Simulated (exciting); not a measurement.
**Electron–core-hole interaction in the F K spectrum of ZnF2**

How far do the exchange and direct terms reshape the F K edge of ZnF2?

Method: X-ray absorption, core-level Bethe-Salpeter equation, exchange and statically screened direct term, Tamm-Dancoff, all-electron LAPW+lo PBEsol, in exciting sodium.

Report form: the programs' logs are mostly left out.

### Step 1. Starting point

The structure is tetragonal, space group P4_2/mnm (No. 136). The conventional cell has a = 4.705 Å, b = 4.705 Å, c = 3.134 Å, α = 90.00°, β = 90.00°, γ = 90.00°. Nearest to Zn lie 6 F at 2.01 to 2.05 Å. Nearest to F lie 3 Zn at 2.01 to 2.05 Å. Farther neighbours and most contacts between anions are not listed.

Structure file:

```xyz
6
Lattice="4.7048 0.0000 0.0000 0.0000 4.7048 0.0000 0.0000 0.0000 3.1338" Properties=species:S:1:pos:R:3 pbc="T T T"
Zn    2.3524    2.3524    1.5669
Zn    0.0000    0.0000    0.0000
F     3.7751    0.9297    1.5669
F     3.2821    3.2821    0.0000
F     0.9297    3.7751    1.5669
F     1.4227    1.4227    0.0000
```

Differences between curves are given as r.m.s. difference over r.m.s. height.

### Step 2. The self-consistent potential

The species files are the program's own, with muffin-tin radii set in the input.

input.xml

```
<input>
  <title>ZnF2</title>
  <structure speciespath="." autormt="false" epslat="1.0e-5">
    <crystal>
      <basevect>8.8907834695 0.0000000000 0.0000000000</basevect>
      <basevect>0.0000000000 8.8907834695 0.0000000000</basevect>
      <basevect>0.0000000000 0.0000000000 5.9220237283</basevect>
    </crystal>
    <species speciesfile="Zn.xml" rmt="2.138">
      <atom coord="0.5000000000 0.5000000000 0.5000000000"/>
      <atom coord="0.0000000000 0.0000000000 0.0000000000"/>
    </species>
    <species speciesfile="F.xml" rmt="1.550">
      <atom coord="0.8024000000 0.1976000000 0.5000000000"/>
      <atom coord="0.6976000000 0.6976000000 0.0000000000"/>
      <atom coord="0.1976000000 0.8024000000 0.5000000000"/>
      <atom coord="0.3024000000 0.3024000000 0.0000000000"/>
    </species>
  </structure>
  <groundstate do="fromscratch" xctype="GGA_PBE_SOL" ngridk="3 3 5" rgkmax="7" gmaxvr="14" nempty="8" swidth="0.001" maxscl="100" epsengy="1e-5"/>
</input>
```

Run with:

```
$ OMP_NUM_THREADS=1 mpirun -n 2 exciting
```

Elapsed: 1.9 min, on 2 MPI ranks of Arm Neoverse V1, shared host.

The warnings file holds hints only, no warning.

The mesh shows a gap of 3.46 eV. Core levels (Dirac, from the valence top):

| atom | level | energy (eV) |
| --- | --- | --- |
| Zn | 2s1/2 | -1149.5 |
| Zn | 2p1/2 | -1011.7 |
| Zn | 2p3/2 | -987.9 |
| Zn | 3s1/2 | -121.7 |
| F | 1s1/2 | -650.8 |

### Step 3. A richer basis for the empty states

Each species file gets more local orbitals, built from u and its energy derivative at 0.15 Ha and u at 0.9 Ha.

input.xml is that of step 2.

SPECIES.xml, added lines

```
<lo l="L">  <!-- L = 0, 1, 2 -->
  <wf matchingOrder="0" trialEnergy="0.1500" searchE="false"/>
  <wf matchingOrder="1" trialEnergy="0.1500" searchE="false"/>
  <wf matchingOrder="0" trialEnergy="0.9000" searchE="false"/>
</lo>
```

Run with:

```
$ OMP_NUM_THREADS=1 mpirun -n 2 exciting
```

Wall time 1.9 min (2 MPI ranks).

Against the first ground state the total energy moves by -15 meV an atom and the gap by -0.03 eV.

### Step 4. Screening, kernels and BSE for F atom 3

The absorber has nearest neighbours 1 Zn at 2.01 Å and 2 Zn at 2.05 Å (site symmetry m2m).

input.xml: that of step 3 with these lines changed.

```diff
@@ -19,3 +19,20 @@
   </structure>
-  <groundstate do="fromscratch" xctype="GGA_PBE_SOL" ngridk="3 3 5" rgkmax="7" gmaxvr="14" nempty="8" swidth="0.001" maxscl="100" epsengy="1e-5"/>
+  <groundstate do="skip" xctype="GGA_PBE_SOL" ngridk="3 3 5" rgkmax="7" gmaxvr="14" nempty="8" swidth="0.001" maxscl="100" epsengy="1e-5"/>
+  <xs xstype="BSE" ngridk="3 3 5" ngridq="3 3 5" vkloff="0.097 0.273 0.493" rgkmax="7" nempty="29" gqmax="3" lmaxapwwf="5" lmaxemat="2" broad="0.01654" tevout="true">
+    <energywindow intv="23.596 25.213" points="439"/>
+    <screening screentype="full" nempty="51"/>
+    <BSE xas="true" xasspecies="2" xasatom="1" xasedge="K" bsetype="singlet" nstlxas="1 25"/>
+    <qpointset>
+      <qpoint>0 0 0</qpoint>
+    </qpointset>
+    <plan>
+      <doonly task="xsgeneigvec"/>
+      <doonly task="writepmatxs"/>
+      <doonly task="scrgeneigvec"/>
+      <doonly task="scrwritepmat"/>
+      <doonly task="screen"/>
+      <doonly task="scrcoulint"/>
+      <doonly task="exccoulint"/>
+    </plan>
+  </xs>
 </input>
```

input.xml for the last start (plan only)

```
  <plan>
    <doonly task="bse"/>
  </plan>
```

Run with:

```
$ OMP_NUM_THREADS=1 mpirun -n 2 exciting
$ OMP_NUM_THREADS=2 exciting
```

The job ended after 20 min (2 MPI ranks).

Wall time by task: xsgeneigvec 27 s, writepmatxs 10 s, scrgeneigvec 27 s, scrwritepmat 7.1 s, screen 5.1 min, scrcoulint 5.8 min, exccoulint 7.5 min, bse 12 s.

The F K spectrum of F atom 3 (energy from the Kohn–Sham onset, core level to the lowest empty state found on the meshes used, 654.09 eV; the ground-state mesh sets it, and the shifted mesh has its lowest transition 0.48 eV above it; Im ε scaled to the maximum of the singlet run; cut below the end of the band set):

| E (eV) | isotropic | ε ⊥ c | ε ∥ c |
| --- | --- | --- | --- |
| -4.5 | 0.02 | 0.02 | 0.02 |
| -4.0 | 0.02 | 0.02 | 0.03 |
| -3.5 | 0.03 | 0.03 | 0.03 |
| -3.0 | 0.03 | 0.03 | 0.04 |
| -2.5 | 0.05 | 0.04 | 0.05 |
| -2.0 | 0.06 | 0.06 | 0.07 |
| -1.5 | 0.09 | 0.09 | 0.11 |
| -1.0 | 0.16 | 0.15 | 0.19 |
| -0.5 | 0.33 | 0.31 | 0.38 |
| 0.0 | 0.63 | 0.65 | 0.60 |
| 0.5 | 0.84 | 0.73 | 1.08 |
| 1.0 | 0.98 | 0.73 | 1.48 |
| 1.5 | 0.74 | 0.59 | 1.03 |
| 2.0 | 0.63 | 0.53 | 0.82 |
| 2.5 | 0.52 | 0.46 | 0.65 |
| 3.0 | 0.45 | 0.40 | 0.57 |
| 3.5 | 0.44 | 0.42 | 0.47 |
| 4.0 | 0.50 | 0.57 | 0.38 |
| 4.5 | 0.68 | 0.79 | 0.47 |
| 5.0 | 0.60 | 0.52 | 0.76 |
| 5.5 | 0.64 | 0.58 | 0.77 |
| 6.0 | 0.61 | 0.64 | 0.56 |
| 6.5 | 0.52 | 0.56 | 0.45 |
| 7.0 | 0.55 | 0.65 | 0.36 |
| 7.5 | 0.61 | 0.72 | 0.37 |
| 8.0 | 0.54 | 0.64 | 0.36 |
| 8.5 | 0.41 | 0.46 | 0.30 |
| 9.0 | 0.32 | 0.35 | 0.25 |
| 9.5 | 0.27 | 0.28 | 0.25 |
| 10.0 | 0.23 | 0.23 | 0.23 |
| 10.5 | 0.20 | 0.19 | 0.23 |
| 11.0 | 0.16 | 0.16 | 0.17 |
| 11.5 | 0.13 | 0.13 | 0.12 |
| 12.0 | 0.11 | 0.11 | 0.11 |
| 12.5 | 0.09 | 0.09 | 0.09 |
| 13.0 | 0.10 | 0.09 | 0.11 |
| 13.5 | 0.11 | 0.12 | 0.10 |
| 14.0 | 0.10 | 0.11 | 0.08 |
| 14.5 | 0.10 | 0.10 | 0.09 |
| 15.0 | 0.12 | 0.12 | 0.11 |
| 15.5 | 0.11 | 0.12 | 0.11 |
| 16.0 | 0.12 | 0.12 | 0.11 |
| 16.5 | 0.14 | 0.15 | 0.13 |
| 17.0 | 0.16 | 0.18 | 0.12 |
| 17.5 | 0.15 | 0.17 | 0.11 |
| 18.0 | 0.14 | 0.16 | 0.10 |
| 18.5 | 0.16 | 0.18 | 0.12 |
| 19.0 | 0.18 | 0.20 | 0.13 |
| 19.5 | 0.15 | 0.16 | 0.14 |
| 20.0 | 0.15 | 0.16 | 0.15 |
| 20.5 | 0.16 | 0.16 | 0.16 |
| 21.0 | 0.16 | 0.17 | 0.16 |
| 21.5 | 0.18 | 0.18 | 0.17 |
| 22.0 | 0.18 | 0.20 | 0.16 |
| 22.5 | 0.15 | 0.15 | 0.14 |

Maxima (height): 0.9 eV (1.00), 4.4 eV (0.68), 5.5 eV (0.65), 7.6 eV (0.61), 17.1 eV (0.16), 19.0 eV (0.18) and 21.9 eV (0.19).

The Hamiltonian has 2250 rows. The lowest groups of eigenvalues and the brightest ones, on the scale above (the program counts from the shifted mesh's onset, 0.48 eV higher). Core spinors bring spin-forbidden partners, so dark means forbidden by spin or by symmetry, and the shifted mesh splits states that symmetry would keep together:

| energy (eV) | states within 10 meV | relative strength |
| --- | --- | --- |
| -1.027 | 2 | 0.029 |
| -0.408 | 2 | 0.20 |
| -0.152 | 2 | 0.37 |
| 0.157 | 1 | dark |
| 0.169 | 1 | 0.97 |
| 0.223 | 2 | 0.24 |
| 0.618 | 2 | 0.44 |
| 0.942 | 2 | 1.00 |
| 0.953 | 1 | 0.63 |
| 1.660 | 2 | 0.54 |
| 4.382 | 2 | 0.47 |
| 4.457 | 2 | 0.52 |

### Step 5. Independent particles

input.xml: that of step 4 with these lines changed.

```diff
@@ -23,3 +23,3 @@
     <screening screentype="full" nempty="51"/>
-    <BSE xas="true" xasspecies="2" xasatom="1" xasedge="K" bsetype="singlet" nstlxas="1 25"/>
+    <BSE xas="true" xasspecies="2" xasatom="1" xasedge="K" bsetype="IP" nstlxas="1 25"/>
     <qpointset>
@@ -28,9 +28,3 @@
     <plan>
-      <doonly task="xsgeneigvec"/>
-      <doonly task="writepmatxs"/>
-      <doonly task="scrgeneigvec"/>
-      <doonly task="scrwritepmat"/>
-      <doonly task="screen"/>
-      <doonly task="scrcoulint"/>
-      <doonly task="exccoulint"/>
+      <doonly task="bse"/>
     </plan>
```

Run with:

```
$ OMP_NUM_THREADS=2 exciting
```

The job ended after 1.5 s (2 threads).

Maxima (height): 4.9 eV (0.49), 7.5 eV (0.50), 10.5 eV (0.85), 14.4 eV (0.20) and 20.3 eV (0.23); 2 lower ones aren't listed. The spectrum differs from the singlet run by 82 % r.m.s. Moving the earlier curve by +4.0 eV leaves 38 %. The highest maximum lies at 10.5 eV (0.85), against 0.9 eV (1.00).

### Step 6. Exchange alone

input.xml: that of step 5 with these lines changed.

```diff
@@ -23,3 +23,3 @@
     <screening screentype="full" nempty="51"/>
-    <BSE xas="true" xasspecies="2" xasatom="1" xasedge="K" bsetype="IP" nstlxas="1 25"/>
+    <BSE xas="true" xasspecies="2" xasatom="1" xasedge="K" bsetype="RPA" nstlxas="1 25"/>
     <qpointset>
```

Run with:

```
$ OMP_NUM_THREADS=2 exciting
```

The job ended after 14 s (2 threads).

Maxima (height): 4.9 eV (0.48), 7.5 eV (0.49), 10.6 eV (0.85), 14.4 eV (0.21) and 20.3 eV (0.23); 2 lower ones aren't listed. The spectrum differs from the independent-particle run by 2 % r.m.s.

### Step 7. Direct term alone

input.xml: that of step 6 with these lines changed.

```diff
@@ -23,3 +23,3 @@
     <screening screentype="full" nempty="51"/>
-    <BSE xas="true" xasspecies="2" xasatom="1" xasedge="K" bsetype="RPA" nstlxas="1 25"/>
+    <BSE xas="true" xasspecies="2" xasatom="1" xasedge="K" bsetype="triplet" nstlxas="1 25"/>
     <qpointset>
```

Run with:

```
$ OMP_NUM_THREADS=2 exciting
```

It took 14 s on 2 threads.

Maxima (height): 0.9 eV (1.02), 4.4 eV (0.69), 5.5 eV (0.64), 7.6 eV (0.60) and 21.9 eV (0.18); 2 lower ones aren't listed. Against the singlet run the r.m.s. difference is 2 %.

### Step 8. A changed run

In this try the input is made faulty on purpose, to show what that does.

input.xml: that of step 7 with these lines changed.

```diff
@@ -22,4 +22,4 @@
     <energywindow intv="23.596 25.213" points="439"/>
-    <screening screentype="full" nempty="51"/>
-    <BSE xas="true" xasspecies="2" xasatom="1" xasedge="K" bsetype="triplet" nstlxas="1 25"/>
+    <screening screentype="full" nempty="8"/>
+    <BSE xas="true" xasspecies="2" xasatom="1" xasedge="K" bsetype="singlet" nstlxas="1 25"/>
     <qpointset>
@@ -28,3 +28,6 @@
     <plan>
-      <doonly task="bse"/>
+      <doonly task="scrgeneigvec"/>
+      <doonly task="scrwritepmat"/>
+      <doonly task="screen"/>
+      <doonly task="scrcoulint"/>
     </plan>
```

input.xml for the last start (plan only)

```
  <plan>
    <doonly task="bse"/>
  </plan>
```

Run with:

```
$ OMP_NUM_THREADS=1 mpirun -n 2 exciting
$ OMP_NUM_THREADS=2 exciting
```

Run time: 8.1 min. Hardware: 2 MPI ranks.

The input has a fault: far too few empty states in the screening. The spectrum differs from the singlet run by 29 % r.m.s. Moving the earlier curve by -0.6 eV leaves 11 %. The highest maximum lies at 0.4 eV (1.07), against 0.9 eV (1.00). The first bright state moves from -0.41 to -0.60 eV. Too few states underscreen, so the attraction is too strong.

| E (eV) | first run | this run |
| --- | --- | --- |
| -4.0 | 0.02 | 0.03 |
| -3.0 | 0.03 | 0.05 |
| -2.0 | 0.06 | 0.10 |
| -1.0 | 0.16 | 0.35 |
| 0.0 | 0.63 | 1.04 |
| 1.0 | 0.98 | 0.76 |
| 2.0 | 0.63 | 0.51 |
| 3.0 | 0.45 | 0.44 |
| 4.0 | 0.50 | 0.68 |
| 5.0 | 0.60 | 0.59 |
| 6.0 | 0.61 | 0.52 |
| 7.0 | 0.55 | 0.51 |
| 8.0 | 0.54 | 0.40 |
| 9.0 | 0.32 | 0.25 |
| 10.0 | 0.23 | 0.19 |
| 11.0 | 0.16 | 0.13 |
| 12.0 | 0.11 | 0.09 |
| 13.0 | 0.10 | 0.09 |
| 14.0 | 0.10 | 0.09 |
| 15.0 | 0.12 | 0.12 |
| 16.0 | 0.12 | 0.13 |
| 17.0 | 0.16 | 0.15 |
| 18.0 | 0.14 | 0.14 |
| 19.0 | 0.18 | 0.16 |
| 20.0 | 0.15 | 0.15 |
| 21.0 | 0.16 | 0.16 |
| 22.0 | 0.18 | 0.16 |

### Step 9. Coarser mesh

Changed against the first singlet run: k mesh from 3×3×5 to 2×2×3.

input.xml: that of step 8 with these lines changed.

```diff
@@ -20,5 +20,5 @@
   <groundstate do="skip" xctype="GGA_PBE_SOL" ngridk="3 3 5" rgkmax="7" gmaxvr="14" nempty="8" swidth="0.001" maxscl="100" epsengy="1e-5"/>
-  <xs xstype="BSE" ngridk="3 3 5" ngridq="3 3 5" vkloff="0.097 0.273 0.493" rgkmax="7" nempty="29" gqmax="3" lmaxapwwf="5" lmaxemat="2" broad="0.01654" tevout="true">
+  <xs xstype="BSE" ngridk="2 2 3" ngridq="2 2 3" vkloff="0.097 0.273 0.493" rgkmax="7" nempty="29" gqmax="3" lmaxapwwf="5" lmaxemat="2" broad="0.01654" tevout="true">
     <energywindow intv="23.596 25.213" points="439"/>
-    <screening screentype="full" nempty="8"/>
+    <screening screentype="full" nempty="51"/>
     <BSE xas="true" xasspecies="2" xasatom="1" xasedge="K" bsetype="singlet" nstlxas="1 25"/>
@@ -28,2 +28,4 @@
     <plan>
+      <doonly task="xsgeneigvec"/>
+      <doonly task="writepmatxs"/>
       <doonly task="scrgeneigvec"/>
@@ -32,2 +34,3 @@
       <doonly task="scrcoulint"/>
+      <doonly task="exccoulint"/>
     </plan>
```

input.xml for the last start (plan only)

```
  <plan>
    <doonly task="bse"/>
  </plan>
```

Wall time 4 min (2 MPI ranks).

These settings are cheaper. The spectrum differs from the singlet run by 12 % r.m.s. The highest maximum lies at 0.8 eV (0.89), against 0.9 eV (1.00). The first bright state moves from -0.41 to -0.37 eV. The lowest bare transition of this run lies at 1.14 eV, against 0.48. A coarse mesh samples few band energies, and it inflates the long-range part of the attraction.

| E (eV) | first run | this run |
| --- | --- | --- |
| -4.0 | 0.02 | 0.02 |
| -3.0 | 0.03 | 0.04 |
| -2.0 | 0.06 | 0.06 |
| -1.0 | 0.16 | 0.18 |
| 0.0 | 0.63 | 0.59 |
| 1.0 | 0.98 | 0.83 |
| 2.0 | 0.63 | 0.75 |
| 3.0 | 0.45 | 0.41 |
| 4.0 | 0.50 | 0.50 |
| 5.0 | 0.60 | 0.64 |
| 6.0 | 0.61 | 0.47 |
| 7.0 | 0.55 | 0.60 |
| 8.0 | 0.54 | 0.55 |
| 9.0 | 0.32 | 0.34 |
| 10.0 | 0.23 | 0.23 |
| 11.0 | 0.16 | 0.13 |
| 12.0 | 0.11 | 0.08 |
| 13.0 | 0.10 | 0.12 |
| 14.0 | 0.10 | 0.13 |
| 15.0 | 0.12 | 0.10 |
| 16.0 | 0.12 | 0.13 |
| 17.0 | 0.16 | 0.13 |
| 18.0 | 0.14 | 0.19 |
| 19.0 | 0.18 | 0.16 |
| 20.0 | 0.15 | 0.17 |
| 21.0 | 0.16 | 0.12 |
| 22.0 | 0.18 | 0.16 |

### Step 10. From independent particles to the full kernel

| level | curve passes 0.15 (eV) | highest maximum (eV) | its height |
| --- | --- | --- | --- |
| IP | 2.2 | 10.5 | 0.85 |
| RPA | 2.2 | 10.6 | 0.85 |
| direct only | -1.1 | 0.9 | 1.02 |
| singlet | -1.0 | 0.9 | 1.00 |

| E (eV) | IP | RPA | direct only | singlet |
| --- | --- | --- | --- | --- |
| -4.0 | 0.01 | 0.01 | 0.02 | 0.02 |
| -3.0 | 0.01 | 0.01 | 0.04 | 0.03 |
| -2.0 | 0.01 | 0.01 | 0.06 | 0.06 |
| -1.0 | 0.02 | 0.02 | 0.17 | 0.16 |
| 0.0 | 0.03 | 0.03 | 0.67 | 0.63 |
| 1.0 | 0.06 | 0.06 | 0.99 | 0.98 |
| 2.0 | 0.13 | 0.13 | 0.62 | 0.63 |
| 3.0 | 0.24 | 0.24 | 0.45 | 0.45 |
| 4.0 | 0.38 | 0.37 | 0.51 | 0.50 |
| 5.0 | 0.48 | 0.48 | 0.60 | 0.60 |
| 6.0 | 0.33 | 0.33 | 0.61 | 0.61 |
| 7.0 | 0.42 | 0.41 | 0.55 | 0.55 |
| 8.0 | 0.47 | 0.47 | 0.53 | 0.54 |
| 9.0 | 0.53 | 0.52 | 0.31 | 0.32 |
| 10.0 | 0.77 | 0.77 | 0.22 | 0.23 |
| 11.0 | 0.82 | 0.83 | 0.16 | 0.16 |
| 12.0 | 0.59 | 0.60 | 0.11 | 0.11 |
| 13.0 | 0.33 | 0.34 | 0.10 | 0.10 |
| 14.0 | 0.19 | 0.19 | 0.10 | 0.10 |
| 15.0 | 0.18 | 0.18 | 0.12 | 0.12 |
| 16.0 | 0.15 | 0.15 | 0.12 | 0.12 |
| 17.0 | 0.14 | 0.14 | 0.16 | 0.16 |
| 18.0 | 0.18 | 0.18 | 0.14 | 0.14 |
| 19.0 | 0.18 | 0.18 | 0.18 | 0.18 |
| 20.0 | 0.22 | 0.22 | 0.15 | 0.15 |
| 21.0 | 0.20 | 0.20 | 0.16 | 0.16 |
| 22.0 | 0.22 | 0.22 | 0.18 | 0.18 |

### Step 11. Outcome

```yaml
absorber_and_edge: F K, atom 3
surroundings: nearest neighbours 1 Zn at 2.01 Å and 2 Zn at 2.05 Å (site symmetry m2m)
first_bright_state: -0.41 eV from the Kohn–Sham onset, on this mesh
highest_maximum: 0.9 eV
cost_of_the_bse_run: 20 min on 2 MPI ranks of Arm Neoverse V1, shared host; the last task ran on as many threads
```

**Reading.** Is a core exciton bound? Undecided on this mesh: the first bright state (over 5 % of the brightest) lies at -0.41 eV from the Kohn–Sham onset and at -0.89 eV from the lowest bare transition of its own mesh; weaker or dark states reach down to -1.03 eV. Exchange alone changes the independent-particle spectrum by 1.8 % r.m.s. Leaving exchange out of the full kernel changes the spectrum by 2 % r.m.s. With 45 k points the binding energies are rough, and fine structure above the first lines is partly noise of the mesh. The kernel cutoff is low for a compact core orbital, so the effect of exchange is a lower bound. The zero comes from the unshifted 3×3×5 ground-state mesh; it is exact only where the band minimum lies on that mesh. The Kohn–Sham onset, 654 eV, is no photon energy: the scale needs a rigid shift. No quasiparticle correction widens the gap or stretches the bands. Vibrations and energy-dependent lifetimes are left out. The structure is a published determination, not relaxed.

[Logs are printed without paths, hosts, clocks, repeated set-up lines and the standing remarks that a program may print on its own settings, such as how far it seeks lower states.]

[Hosts, paths, dates, database ids (printed as entryN), source tags and the programs' standing remarks are cut or masked in the printed files.]
